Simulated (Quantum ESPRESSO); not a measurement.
# MgO (Periclase): functionals and potentials for phonons, part 6 of 7

Wanted: the same phonon run on MgO (Periclase) at several levels.

Quantum ESPRESSO 7.5; DFT LDA, scalar-relativistic, plane waves, PseudoDojo norm-conserving pseudopotentials.

So far, mean static dielectric tensor (ions relaxed, fixed cell): step 6 (modes with the sum rule) 9.75; step 11 (PBEsol PseudoDojo norm-conserving, cell volume +3.9 %) 10.4; step 16 (PBE PseudoDojo norm-conserving, cell volume +6.8 %) 11.1; step 22 (PBE D3(BJ) GBRV ultrasoft, cell volume +3.5 %, cutoff 45 Ry) 10.1; step 27 (Wu-Cohen GBRV ultrasoft, cell volume +4.4 %, cutoff 45 Ry) 10.5.

The database entry behind the starting cell differs from later determinations by our own check (about 0.1 % long), so it need not match the best structure at ambient conditions.

### 29. Relaxing the cell and atoms, vdW-DF-cx, GBRV ultrasoft

The potential files stay those of the level before; they were made for another functional, which input_dft overrides.

This step: DFT vdW-DF-cx, scalar-relativistic, plane waves, GBRV ultrasoft pseudopotentials (Quantum ESPRESSO 7.5).

Contents of relax.in:

```
&control
   calculation = 'vc-relax'
   prefix = 'x'
   outdir = './tmp'
   pseudo_dir = './pseudo'
   tprnfor = .true.
   tstress = .true.
   forc_conv_thr = 2.0d-05
   etot_conv_thr = 1.0d-07
   nstep = 40
/
&system
   ibrav = 2
   celldm(1) = 7.86187509
   nat = 2
   ntyp = 2
   ecutwfc = 54
   ecutrho = 324.0
   input_dft = 'vdw-df-cx'
   occupations = 'fixed'
   nbnd = 10
/
&electrons
   conv_thr = 1.0d-11
   mixing_beta = 0.7
   electron_maxstep = 100
/
&ions
/
&cell
   press_conv_thr = 0.2
/
ATOMIC_SPECIES
 Mg     24.3050  Mg.upf
 O      15.9990  O.upf
ATOMIC_POSITIONS crystal
 Mg     0.000000000   0.000000000   0.000000000
 O      0.500000000   0.500000000   0.500000000
K_POINTS automatic
 10 10 10 0 0 0
```

Launch:

```console
$ OMP_NUM_THREADS=1 mpirun -n 4 pw.x -nk 4 -in relax.in > relax.out
```

What it wrote:

```text
[banners, grids, parts of the stress and lines that vanish by symmetry left out]
[banner, memory and clock lines left out]
Program PWSCF v.7.5

[...]
Exchange-correlation= VDW-DF-CX
                           (   1   4  27   0   1   0   0)
[...]
kinetic-energy cutoff     =      54.0000  Ry
     charge density cutoff     =     324.0000  Ry
     scf convergence threshold =      1.0E-11
[...]
energy convergence thresh.=      1.0E-07
     force convergence thresh. =      2.0E-05
     press convergence thresh. =      2.0E-01
     Exchange-correlation= VDW-DF-CX
                           (   1   4  27   0   1   0   0)
[...]
48 Sym. Ops., with inversion, found
[...]
number of k points=    47
[...]
End of self-consistent calculation
[...]
highest occupied, lowest unoccupied level (ev):     8.2213   13.4193
[...]
kinetic-energy cutoff     =      54.0000  Ry
     charge density cutoff     =     324.0000  Ry
     scf convergence threshold =      1.0E-13
[...]
press convergence thresh. =      2.0E-01
     Exchange-correlation= VDW-DF-CX
                           (   1   4  27   0   1   0   0)
[...]
48 Sym. Ops., with inversion, found
[...]
number of k points=    47
[...]
End of self-consistent calculation
[...]
highest occupied, lowest unoccupied level (ev):     7.6113   12.3217
!    total energy              =    -157.71635011 Ry
[...]
convergence has been achieved in  11 iterations
[...]
atom    1 type  1   force =    -0.00000000    0.00000000   -0.00000000
     atom    2 type  2   force =    -0.00000000    0.00000000    0.00000000
     Total force =     0.000000     Total SCF correction =     0.000000
[...]
total   stress  (Ry/bohr**3)                   (kbar)     P=        0.47
[...]
XML data file, charge density, pseudopotentials, collected wavefunctions
```

It took 30 s on 4 MPI ranks of Arm Neoverse V1, shared host.

The steps of the relaxation:

| step | energy less that of the first step (eV) | largest force (eV/Å) | pressure (GPa) | volume (Å³) |
| --- | --- | --- | --- | --- |
| 1 | 0.0000 | 0.0000 | 8.57 | 18.00 |
| 2 | -0.0233 | 0.0000 | 1.05 | 18.80 |
| 3 | -0.0237 | 0.0000 | 0.08 | 18.92 |
| 4 | -0.0237 | 0.0000 | 0.00 | 18.93 |
| 5 | -0.0237 | 0.0000 | 0.00 | 18.93 |
| 6 | -0.0251 | 0.0000 | 0.05 | 18.93 |

| conventional cell, symmetrised | before | after | change |
| --- | --- | --- | --- |
| a (Å) | 4.160 | 4.230 | +1.7 % |
| b (Å) | 4.160 | 4.230 | +1.7 % |
| c (Å) | 4.160 | 4.230 | +1.7 % |
| volume (Å³/atom) | 9.00 | 9.46 | +5.1 % |

The relaxed structure:

```
Mg O
1.0
    -2.11518    0.00000    2.11518
     0.00000    2.11518    2.11518
    -2.11518    2.11518    0.00000
Mg O
1 1
Direct
  0.00000 0.00000 0.00000
  0.50000 0.50000 0.50000
```

Read from the output:

| Property | Result |
| --- | --- |
| volume per atom | 9.463 Å³ |
| pressure | 0.04700 GPa |
| gap on the k-mesh | 4.710 eV |

The volume changes by +5.1 % from the cell with which this run began.

### 30. Self-consistent run for the response, vdW-DF-cx, GBRV ultrasoft

Contents of scf.in:

```
&control
   calculation = 'scf'
   prefix = 'x'
   outdir = './tmp'
   pseudo_dir = './pseudo'
   tprnfor = .true.
   tstress = .true.
/
&system
   ibrav = 2
   celldm(1) = 7.99423699
   nat = 2
   ntyp = 2
   ecutwfc = 45.0
   ecutrho = 270.0
   input_dft = 'vdw-df-cx'
   occupations = 'fixed'
   nbnd = 10
/
&electrons
   conv_thr = 1.0d-12
   mixing_beta = 0.7
   electron_maxstep = 100
/
ATOMIC_SPECIES
 Mg     24.3050  Mg.upf
 O      15.9990  O.upf
ATOMIC_POSITIONS crystal
 Mg     0.000000000   0.000000000   0.000000000
 O      0.500000000   0.500000000   0.500000000
K_POINTS automatic
 12 12 12 0 0 0
```

Launch:

```console
$ OMP_NUM_THREADS=1 mpirun -n 4 pw.x -nk 4 -in scf.in > scf.out
```

What it wrote:

```text
[banners, grids, parts of the stress and lines that vanish by symmetry left out]
[banner, memory and clock lines left out]
Program PWSCF v.7.5

[...]
Exchange-correlation= VDW-DF-CX
                           (   1   4  27   0   1   0   0)
[...]
kinetic-energy cutoff     =      45.0000  Ry
     charge density cutoff     =     270.0000  Ry
     scf convergence threshold =      1.0E-12
[...]
Exchange-correlation= VDW-DF-CX
                           (   1   4  27   0   1   0   0)
[...]
48 Sym. Ops., with inversion, found
[...]
number of k points=    72
[...]
End of self-consistent calculation
[...]
highest occupied, lowest unoccupied level (ev):     7.6124   12.3225
!    total energy              =    -157.71567730 Ry
[...]
convergence has been achieved in  10 iterations
[...]
atom    1 type  1   force =     0.00000000    0.00000000   -0.00000000
     atom    2 type  2   force =    -0.00000000   -0.00000000    0.00000000
     Total force =     0.000000     Total SCF correction =     0.000000
[...]
total   stress  (Ry/bohr**3)                   (kbar)     P=        0.37
[...]
XML data file, charge density, pseudopotentials, collected wavefunctions
```

It took 18 s on 4 MPI ranks; 73 s of CPU time.

Numbers from this step:

```
pressure : 0.037 GPa
```

### 31. Zone-centre response, vdW-DF-cx, GBRV ultrasoft

It starts from a fresh copy of the ground state of step 30.

Contents of ph.in:

```
phonons
&inputph
   prefix = 'x'
   outdir = './tmp'
   fildyn = 'g.dyn'
   tr2_ph = 1.0d-18
   epsil = .true.
/
0.000000000000 0.000000000000 0.000000000000
```

Launch:

```console
$ OMP_NUM_THREADS=1 mpirun -n 4 ph.x -nk 4 -in ph.in > ph.out
```

What it wrote:

```text
[banners, grids, parts of the stress and lines that vanish by symmetry left out]
[banner, memory and clock lines left out]
Program PHONON v.7.5

[...]
Exchange-correlation= VDW-DF-CX
                           (   1   4  27   0   1   0   0)
[...]
kinetic-energy cut-off    =      45.0000  Ry
     charge density cut-off    =     270.0000  Ry
     convergence threshold     =      1.0E-18
[...]
Exchange-correlation= VDW-DF-CX
                           (   1   4  27   0   1   0   0)
[...]
q = (   0.0000000   0.0000000   0.0000000 )
     49 Sym.Ops. (with q -> -q+G )
     G cutoff =  437.0771  (   9577 G-vectors)     FFT grid: ( 30, 30, 30)
     G cutoff =  291.3847  (   5161 G-vectors)  smooth grid: ( 25, 25, 25)
     number of k points=    72
[...]
Mode symmetry, O_h (m-3m)  point group:
[...]
Dielectric constant
[...]
End of electric fields calculation
          Dielectric constant in cartesian axis
[...]
Ey  (        0.00000        1.98884       -0.00000 )
      Ez  (        0.00000       -0.00000        1.98884 )
           atom    2  O     Mean Z*:       -1.99030
      Ex  (       -1.99030        0.00000        0.00000 )
      Ey  (        0.00000       -1.99030       -0.00000 )
      Ez  (        0.00000       -0.00000       -1.99030 )
          Effective charges Sum: Mean:       -0.00147
[...]
Effective charges (d Force / dE) in cartesian axis with asr applied:
           atom    1  Mg    Mean Z*:        1.98957
[...]
atom    2  O     Mean Z*:       -1.98957
[...]
q = (    0.000000000   0.000000000   0.000000000 )
[...]
freq (    1) =       1.269993 [THz] =      42.362394 [cm-1]
     freq (    2) =       1.269993 [THz] =      42.362394 [cm-1]
     freq (    3) =       1.269993 [THz] =      42.362394 [cm-1]
     freq (    4) =      11.642484 [THz] =     388.351477 [cm-1]
     freq (    5) =      11.642484 [THz] =     388.351477 [cm-1]
     freq (    6) =      11.642484 [THz] =     388.351477 [cm-1]
[...]
Mode symmetry, O_h (m-3m)  point group:
     freq (   1-   3) =         42.4  [cm-1]   --> T_1u G_15  G_4- I
     freq (   4-   6) =        388.4  [cm-1]   --> T_1u G_15  G_4- I
```

Elapsed: 74 s, on 4 MPI ranks.

Read from the output:

```
miss of the charge sum rule                                       : 0.001460 e
largest acoustic frequency at the zone centre before the sum rule : 42.36 cm⁻¹
highest optical zone-centre mode (no LO-TO term)                  : 388.4 cm⁻¹
lowest optical zone-centre mode                                   : 388.4 cm⁻¹
mean high-frequency dielectric constant                           : 3.206
largest Born charge in size (third of the trace)                  : 1.990 e
```

Born charge (rows field, columns displacement), before the sum rule (e), principal values of the symmetric part by kind of site:

| atom | atoms with these values | low | middle | high | mean |
| --- | --- | --- | --- | --- | --- |
| Mg1 | 1 | 1.99 | 1.99 | 1.99 | 1.99 |
| O2 | 1 | -1.99 | -1.99 | -1.99 | -1.99 |

In full for O2:

```
-1.99  0.00  0.00
 0.00 -1.99  0.00
 0.00  0.00 -1.99
```

The acoustic modes at Γ come out as far as 42.4 cm⁻¹ from zero, where they should vanish, a sizeable error of basis and grid or of the response kernel of this functional; the Born charges miss their sum rule by 0.0015 e, which is good.

### 32. Modes with the sum rule, vdW-DF-cx, GBRV ultrasoft

Contents of dynmat.in:

```
&input
   fildyn = 'g.dyn'
   asr = 'simple'
   fileig = 'dynmat.eig'
   lperm = .true.
/
```

Launch:

```console
$ dynmat.x -in dynmat.in > dynmat.out
```

What it wrote:

```text
[banners, grids, parts of the stress and lines that vanish by symmetry left out]
[banner, memory and clock lines left out]
Program DYNMAT v.7.5

     Reading Dynamical Matrix from file g.dyn
     ...Force constants read
     ...epsilon and Z* read
     A direction for q was not specified:TO-LO splitting will be absent

     Polarizability (A^3 units)
     multiply by 0.576286 for Clausius-Mossotti correction
         3.322167    0.000000    0.000000
         0.000000    3.322167   -0.000000
[...]
IR activities are in (D/A)^2/amu units

# mode   [cm-1]    [THz]      IR
    1     -0.00   -0.0000    0.0000
    2      0.00    0.0000    0.0000
    3      0.00    0.0000    0.0000
    4    386.65   11.5914    9.4656
    5    386.65   11.5914    9.4656
    6    386.65   11.5914    9.4656

Electronic dielectric permittivity tensor (relative, adimensional)
[...]
... with zone-center polar mode contributions
[...]
0.000000   10.340728    0.000000
         0.000000    0.000000   10.340728
```

The job ended after 0.46 s (1 thread).

Read from the output:

- highest optical zone-centre mode (no LO-TO term): 386.6 cm⁻¹
- lowest optical zone-centre mode: 386.6 cm⁻¹
- mean static dielectric constant: 10.34

Unit eigenvectors of the mass-weighted matrix after the sum rule; no LO-TO term. Modes at Γ, with each element's share of the kinetic energy:

| mode | frequency (cm⁻¹) | symmetry | Mg % | O % |
| --- | --- | --- | --- | --- |
| 1 | 0.0 | acoustic | 60 | 40 |
| 2 | 0.0 | acoustic | 60 | 40 |
| 3 | 0.0 | acoustic | 60 | 40 |
| 4 | 386.6 | T1u | 40 | 60 |
| 5 | 386.6 | T1u | 40 | 60 |
| 6 | 386.6 | T1u | 40 | 60 |

With vdW-DF-cx and GBRV ultrasoft the highest optical mode lies at 387 cm⁻¹, -5.5 % from the first level, in a cell 5.1 % larger.

### 33. Check by a frozen phonon, vdW-DF-cx, GBRV ultrasoft

The atoms are moved along one mode, by 0.015 Å at most in any Cartesian component, and the restoring forces give its frequency without the response code: a check of the response kernel of this functional.

Contents of frozen.in:

```
&control
   calculation = 'scf'
   prefix = 'x'
   outdir = './tmp'
   pseudo_dir = './pseudo'
   tprnfor = .true.
/
&system
   ibrav = 2
   celldm(1) = 7.99423699
   nat = 2
   ntyp = 2
   ecutwfc = 45.0
   ecutrho = 270.0
   input_dft = 'vdw-df-cx'
   occupations = 'fixed'
   nbnd = 10
/
&electrons
   conv_thr = 1.0d-11
   mixing_beta = 0.7
   electron_maxstep = 100
/
ATOMIC_SPECIES
 Mg     24.3050  Mg.upf
 O      15.9990  O.upf
ATOMIC_POSITIONS crystal
 Mg     0.000000000   0.000000000   0.004668077
 O      0.500000000   0.500000000   0.492908418
K_POINTS automatic
 12 12 12 0 0 0
```

Launch:

```console
$ OMP_NUM_THREADS=1 mpirun -n 4 pw.x -nk 4 -in frozen.in > frozen.out
```

What it wrote:

```text
[banners, grids, parts of the stress and lines that vanish by symmetry left out]
[banner, memory and clock lines left out]
Program PWSCF v.7.5

[...]
Exchange-correlation= VDW-DF-CX
                           (   1   4  27   0   1   0   0)
[...]
kinetic-energy cutoff     =      45.0000  Ry
     charge density cutoff     =     270.0000  Ry
     scf convergence threshold =      1.0E-11
[...]
Exchange-correlation= VDW-DF-CX
                           (   1   4  27   0   1   0   0)
[...]
4 Sym. Ops. (no inversion) found
[...]
number of k points=   280
[...]
End of self-consistent calculation
[...]
highest occupied, lowest unoccupied level (ev):     7.6114   12.3210
!    total energy              =    -157.71543598 Ry
[...]
convergence has been achieved in   9 iterations
[...]
atom    1 type  1   force =     0.00513849   -0.00513849    0.00000000
     atom    2 type  2   force =    -0.00513849    0.00513849    0.00000000
     Total force =     0.010277     Total SCF correction =     0.000001

     XML data file, charge density, pseudopotentials, collected wavefunctions
```

The job ended after 23 s (4 MPI ranks).

This step gave:

- frequency from the forces: 386.9 cm⁻¹
- frequency from linear response: 386.6 cm⁻¹

The forces give 386.9 cm⁻¹ against 386.6 cm⁻¹ from linear response after the sum rule and 388.4 cm⁻¹ before it.

### 34. Relaxing the cell and atoms, LDA, JTH PAW

The potential files change with the level, under the same file names as before.

This step: DFT LDA, scalar-relativistic, plane waves, JTH PAW pseudopotentials (Quantum ESPRESSO 7.5).

Changes to relax.in since step 29:

```diff
@@ -16,5 +16,4 @@
    ntyp = 2
-   ecutwfc = 54
-   ecutrho = 324.0
-   input_dft = 'vdw-df-cx'
+   ecutwfc = 60
+   ecutrho = 300.0
    occupations = 'fixed'
```

Launch:

```console
$ OMP_NUM_THREADS=1 mpirun -n 4 pw.x -nk 4 -in relax.in > relax.out
```

What it wrote:

```text
[banners, grids, parts of the stress and lines that vanish by symmetry left out]
[banner, memory and clock lines left out]
Program PWSCF v.7.5

[...]
kinetic-energy cutoff     =      60.0000  Ry
     charge density cutoff     =     300.0000  Ry
     scf convergence threshold =      1.0E-11
[...]
energy convergence thresh.=      1.0E-07
     force convergence thresh. =      2.0E-05
     press convergence thresh. =      2.0E-01
     Exchange-correlation= SLA PW NOGX NOGC
                           (   1   4   0   0   0   0   0)
[...]
48 Sym. Ops., with inversion, found
[...]
number of k points=    47
[...]
End of self-consistent calculation
[...]
highest occupied, lowest unoccupied level (ev):     9.1214   14.1520
!    total energy              =    -180.74505186 Ry
[...]
convergence has been achieved in  10 iterations
[...]
kinetic-energy cutoff     =      60.0000  Ry
     charge density cutoff     =     300.0000  Ry
     scf convergence threshold =      1.0E-13
[...]
press convergence thresh. =      2.0E-01
     Exchange-correlation= SLA PW NOGX NOGC
                           (   1   4   0   0   0   0   0)
[...]
48 Sym. Ops., with inversion, found
[...]
number of k points=    47
[...]
End of self-consistent calculation
[...]
highest occupied, lowest unoccupied level (ev):     9.0932   14.1030
!    total energy              =    -180.74506451 Ry
[...]
convergence has been achieved in  14 iterations
[...]
atom    1 type  1   force =     0.00000000   -0.00000000    0.00000000
     atom    2 type  2   force =    -0.00000000    0.00000000   -0.00000000
     Total force =     0.000000     Total SCF correction =     0.000000
[...]
total   stress  (Ry/bohr**3)                   (kbar)     P=        0.02
[...]
XML data file, charge density, pseudopotentials, collected wavefunctions
```

The job ended after 10 s (4 MPI ranks; 40 s of CPU time).

Little changed from the start: no atom moved by 0.005 Å and no cell edge by 0.1 %.

Numbers from this step:

* volume per atom: 9.019 Å³
* pressure: 0.002 GPa
* gap on the k-mesh: 5.010 eV

The volume changes by +0.2 % from the cell with which this run began.

### 35. Ground state, LDA, JTH PAW

Changes to scf.in since step 30:

```diff
@@ -10,8 +10,7 @@
    ibrav = 2
-   celldm(1) = 7.99423699
+   celldm(1) = 7.8672383
    nat = 2
    ntyp = 2
-   ecutwfc = 45.0
-   ecutrho = 270.0
-   input_dft = 'vdw-df-cx'
+   ecutwfc = 50.0
+   ecutrho = 250.0
    occupations = 'fixed'
```

Launch:

```console
$ OMP_NUM_THREADS=1 mpirun -n 4 pw.x -nk 4 -in scf.in > scf.out
```

What it wrote:

```text
[banners, grids, parts of the stress and lines that vanish by symmetry left out]
[banner, memory and clock lines left out]
Program PWSCF v.7.5

[...]
kinetic-energy cutoff     =      50.0000  Ry
     charge density cutoff     =     250.0000  Ry
     scf convergence threshold =      1.0E-12
[...]
Exchange-correlation= SLA PW NOGX NOGC
                           (   1   4   0   0   0   0   0)
[...]
48 Sym. Ops., with inversion, found
[...]
number of k points=    72
[...]
End of self-consistent calculation
[...]
highest occupied, lowest unoccupied level (ev):     9.0941   14.1027
!    total energy              =    -180.74367071 Ry
[...]
convergence has been achieved in  10 iterations
[...]
atom    1 type  1   force =     0.00000000    0.00000000    0.00000000
     atom    2 type  2   force =     0.00000000    0.00000000    0.00000000
     Total force =     0.000000     Total SCF correction =     0.000000
[...]
total   stress  (Ry/bohr**3)                   (kbar)     P=        1.06
[...]
XML data file, charge density, pseudopotentials, collected wavefunctions
```

Run time: 2.8 s. Hardware: 4 MPI ranks.

This step gave:

| Property | Result |
| --- | --- |
| pressure | 0.1060 GPa |
| gap on the k-mesh | 5.009 eV |

### 36. Zone-centre response, LDA, JTH PAW

It starts from a fresh copy of the ground state of step 35.

ph.in is that of step 31.

Launch:

```console
$ OMP_NUM_THREADS=1 mpirun -n 4 ph.x -nk 4 -in ph.in > ph.out
```

What it wrote:

```text
[banners, grids, parts of the stress and lines that vanish by symmetry left out]
[banner, memory and clock lines left out]
Program PHONON v.7.5

[...]
Exchange-correlation= PW
                           (   1   4   0   0   0   0   0)
[...]
kinetic-energy cut-off    =      50.0000  Ry
     charge density cut-off    =     250.0000  Ry
     convergence threshold     =      1.0E-18
[...]
Exchange-correlation= PW
                           (   1   4   0   0   0   0   0)
[...]
q = (   0.0000000   0.0000000   0.0000000 )
     49 Sym.Ops. (with q -> -q+G )
     G cutoff =  391.9448  (   7991 G-vectors)     FFT grid: ( 27, 27, 27)
     G cutoff =  313.5558  (   5817 G-vectors)  smooth grid: ( 25, 25, 25)
     number of k points=    72
[...]
Mode symmetry, O_h (m-3m)  point group:
[...]
Dielectric constant
[...]
End of electric fields calculation
          Dielectric constant in cartesian axis
[...]
Ey  (       -0.00000        1.95153       -0.00000 )
      Ez  (        0.00000       -0.00000        1.95153 )
           atom    2  O     Mean Z*:       -1.95586
      Ex  (       -1.95586       -0.00000        0.00000 )
      Ey  (       -0.00000       -1.95586        0.00000 )
      Ez  (        0.00000        0.00000       -1.95586 )
          Effective charges Sum: Mean:       -0.00433
[...]
Effective charges (d Force / dE) in cartesian axis with asr applied:
           atom    1  Mg    Mean Z*:        1.95369
[...]
atom    2  O     Mean Z*:       -1.95369
[...]
q = (    0.000000000   0.000000000   0.000000000 )
[...]
freq (    1) =      -0.180440 [THz] =      -6.018841 [cm-1]
     freq (    2) =      -0.180440 [THz] =      -6.018841 [cm-1]
     freq (    3) =      -0.180440 [THz] =      -6.018841 [cm-1]
     freq (    4) =      12.400301 [THz] =     413.629503 [cm-1]
     freq (    5) =      12.400301 [THz] =     413.629503 [cm-1]
     freq (    6) =      12.400301 [THz] =     413.629503 [cm-1]
[...]
Mode symmetry, O_h (m-3m)  point group:
     freq (   1-   3) =         -6.0  [cm-1]   --> T_1u G_15  G_4- I
     freq (   4-   6) =        413.6  [cm-1]   --> T_1u G_15  G_4- I
```

Wall time 44 s (4 MPI ranks).

Numbers from this step:

```
miss of the charge sum rule                                       : 0.004330 e
largest acoustic frequency at the zone centre before the sum rule : -6.02 cm⁻¹
highest optical zone-centre mode (no LO-TO term)                  : 413.6 cm⁻¹
lowest optical zone-centre mode                                   : 413.6 cm⁻¹
mean high-frequency dielectric constant                           : 3.150
largest Born charge in size (third of the trace)                  : 1.956 e
```

Born charge (rows field, columns displacement), before the sum rule (e), principal values of the symmetric part by kind of site:

| atom | atoms with these values | low | middle | high | mean |
| --- | --- | --- | --- | --- | --- |
| Mg1 | 1 | 1.95 | 1.95 | 1.95 | 1.95 |
| O2 | 1 | -1.96 | -1.96 | -1.96 | -1.96 |

In full for Mg1:

```
1.95 0.00 0.00
0.00 1.95 0.00
0.00 0.00 1.95
```

The acoustic modes at Γ come out as far as 6.0 cm⁻¹ from zero, where they should vanish, a small numerical error; the Born charges miss their sum rule by 0.0043 e, which is good.

[end of part 6 of 7]

[Host names and launcher messages were left out of these logs when they were recorded.]

[Logs are printed without paths, hosts, clocks, repeated set-up lines and the standing remarks that a program may print on its own settings, such as how far it seeks lower states.]

[Hosts, paths, dates, database ids (printed as entryN), source tags and the programs' standing remarks are cut or masked in the printed files.]
